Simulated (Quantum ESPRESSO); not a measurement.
# F K edges of 6 compounds: what sets the onset?

Does the rising F K edge follow the band gap or the bond length? All spectra come from one set-up (Quantum ESPRESSO XSpectra, PBE, full core hole (charged cell), supercells with 5.5 to 6.6 Å between holes, Lorentzian half width 0.4 eV up to 4 eV, rising linearly to 1.75 eV at 25 eV (folded afterwards from narrower runs), without spin-orbit coupling).

The database entry behind the starting cell is an old determination (1935), so it need not match the best structure at ambient conditions.

**1. The compounds, by rising edge**

| crystal | nearest neighbours | gap on the mesh (eV) | own zero (eV) | rising edge (eV) | area from −2 to 6 eV about the zero | first maximum above the zero (eV) |
| --- | --- | --- | --- | --- | --- | --- |
| TlF (Fmmm) | 2 Tl at 2.59 Å, 2 Tl at 2.75 Å and 2 Tl at 3.04 Å | 1.94 | 681.7 | 682.6 | 6.2 | 2.1 |
| CdF2 (Fm-3m) | 4 Cd at 2.33 Å | 3.10 | 682.2 | 684.7 | 5.1 | 3.9 |
| KF (Carobbiite, Fm-3m) | 6 K at 2.67 Å | 6.18 | 684.4 | 686.0 | 7.0 | 2.8 |
| CaF2 (Fluorite, Fm-3m) | 4 Ca at 2.37 Å | 7.29 | 686.0 | 686.8 | 7.5 | 1.4 |
| NaF (Villiaumite, Fm-3m) | 6 Na at 2.32 Å | 6.29 | 684.7 | 687.2 | 7.0 | 5.1 |
| LiF (Griceite, Fm-3m) | 6 Li at 2.01 Å | 9.07 | 687.3 | 689.0 | 10.6 | 3.5 |

The rising edge is where the scaled intensity first reaches 0.6 (total-energy differences plus the lowest empty eigenvalue of the charged cell, less 10.0 eV, the free-atom term for the hole's spin). Curves have a mean of 1 over their first 20 eV.

The spectra, energy from 681.7 eV:

```
E (eV)   TlF  CdF2    KF  CaF2   NaF   LiF
  -2.0  0.07  0.05  0.04  0.03  0.03  0.03
  -0.5  0.14  0.07  0.05  0.04  0.04  0.03
   1.0  0.83  0.14  0.07  0.05  0.06  0.04
   2.5  1.27  0.45  0.13  0.08  0.09  0.05
   4.0  1.15  1.73  0.45  0.19  0.22  0.08
   5.5  0.81  0.86  2.75  1.55  0.69  0.16
   7.0  0.41  1.20  0.94  1.43  1.94  0.51
   8.5  0.38  1.08  1.48  1.14  2.15  2.34
  10.0  0.69  1.59  1.07  0.69  1.36  2.70
  11.5  1.06  1.18  0.69  1.37  0.68  2.42
  13.0  1.29  0.64  0.68  1.05  0.64  1.34
  14.5  1.50  0.60  0.76  1.13  1.00  0.85
  16.0  1.58  0.88  0.60  0.84  1.27  0.98
  17.5  1.22  1.06  0.77  0.79  0.86  0.72
  19.0  0.94  1.37  1.11  0.78  0.74  0.36
  20.5  0.96  1.13  1.46  0.78  0.78  0.28
  22.0  1.05  0.79  1.18  0.89  0.91  0.25
  23.5  0.97  0.59  0.76  0.71  1.13  0.27
  25.0  0.87  0.53  0.61  0.56  1.06  0.35
  26.5  0.85  0.58  0.62  0.51  0.75  0.50
  28.0  0.88  0.71  0.71  0.56  0.60  0.67
  29.5  0.86  0.81  0.72  0.74  0.61  0.82
  31.0  0.86  0.86  0.65  0.88  0.55  1.09
```

**2. Reading**

The rising edge spans 6.4 eV, from TlF (Fmmm) to LiF (Griceite, Fm-3m). Its correlation with the gap is strong (r = +0.97, slope +0.80 eV per eV), and that with the nearest distance moderate (r = -0.71). The zeros themselves follow the gap with a slope of +0.80 (r = +0.99). The curves also reach 0.6 at different heights above their zeros (0.8 to 2.5 eV), depending on how much absorber p character the lowest empty bands hold. Predicting each rising edge from a line through the other rows misses by 0.7 eV on average, against 1.9 eV for the others' mean, so the gap is a useful guide here. Farthest from the straight line in the gap is CdF2 (Fm-3m) (+0.7 eV). With 6 compounds this is a sample, not a law.

 Lifetime broadening is put in by hand, and intensities beyond about 20 eV depend on it. Some cells keep the holes under 6.5 Å apart, so shapes are probably not fully converged. The structures are entries of the Crystallography Open Database, used as given.

Measured cost of this study's runs, whether or not they are used above (PBE), on shared hosts:

| program | run | formula | atoms | k-mesh | cutoff | core hole | hardware | runs | wall time |
| --- | --- | --- | --- | --- | --- | --- | --- | --- | --- |
| Quantum ESPRESSO's pw.x | SCF | CdF2; NaF | 2 to 18 | 4×3×4 to 10×10×10 | 57 Ry to 62 Ry | various | 4 MPI ranks of Arm Neoverse N1 | 8 | 4.7 s to 5.3 min each |
| Quantum ESPRESSO's ld1.x | pseudopotential | CdF2; NaF; LiF | 12 to 18 | – | – | FCH | 1 thread of Arm Neoverse N1 | 3 | 0.72 to 0.78 s each |
| Quantum ESPRESSO's xspectra.x | absorption spectrum | CdF2; NaF | 12 to 18 | 4×4×4 to 4×5×5 | 57 Ry to 62 Ry | FCH | 4 MPI ranks of Arm Neoverse N1 | 2 | 6.4 to 10 min each |
| Quantum ESPRESSO's pw.x | SCF | CaF2; TlF | 2 to 12 | 4×4×4 to 8×8×8 | 57 Ry | various | 4 MPI ranks of Arm Neoverse V1 | 6 | 10 to 64 s each |
| Quantum ESPRESSO's ld1.x | pseudopotential | CaF2; TlF | 8 to 12 | – | – | FCH; HCH | 1 thread of Arm Neoverse V1 | 3 | 0.66 to 0.67 s each |
| Quantum ESPRESSO's xspectra.x | absorption spectrum | CaF2; TlF | 8 to 12 | 4×4×4 to 5×5×5 | 57 Ry | FCH | 4 MPI ranks of Arm Neoverse V1 | 2 | 54 s to 5.6 min each |
| Quantum ESPRESSO's pw.x | SCF | KF | 2 to 12 | 4×3×4 to 9×9×9 | 57 Ry | various | 4 MPI ranks of Arm Neoverse V2 | 4 | 4.8 to 69 s each |
| Quantum ESPRESSO's ld1.x | pseudopotential | KF | 12 | – | – | FCH | 1 thread of Arm Neoverse V2 | 1 | 0.62 s |
| Quantum ESPRESSO's xspectra.x | absorption spectrum | KF | 12 | 4×4×4 | 57 Ry | FCH | 4 MPI ranks of Arm Neoverse V2 | 1 | 2.9 min |
| Quantum ESPRESSO's pw.x | SCF | LiF | 2 to 16 | 4×4×4 to 11×11×11 | 57 Ry | various | 8 MPI ranks of Arm Neoverse N1 | 3 | 2.6 to 30 s each |
| Quantum ESPRESSO's xspectra.x | absorption spectrum | LiF | 16 | 5×5×5 | 57 Ry | FCH | 8 MPI ranks of Arm Neoverse N1 | 1 | 2 min |

Each time is that of one step. Some steps read the files of earlier runs, which need not all be listed here.

[Logs are printed without paths, hosts, clocks, repeated set-up lines and the standing remarks that a program may print on its own settings, such as how far it seeks lower states.]

[Hosts, paths, dates, database ids (printed as entryN), source tags and the programs' standing remarks are cut or masked in the printed files.]

[This study's Quantum ESPRESSO runs used version 7.5.]
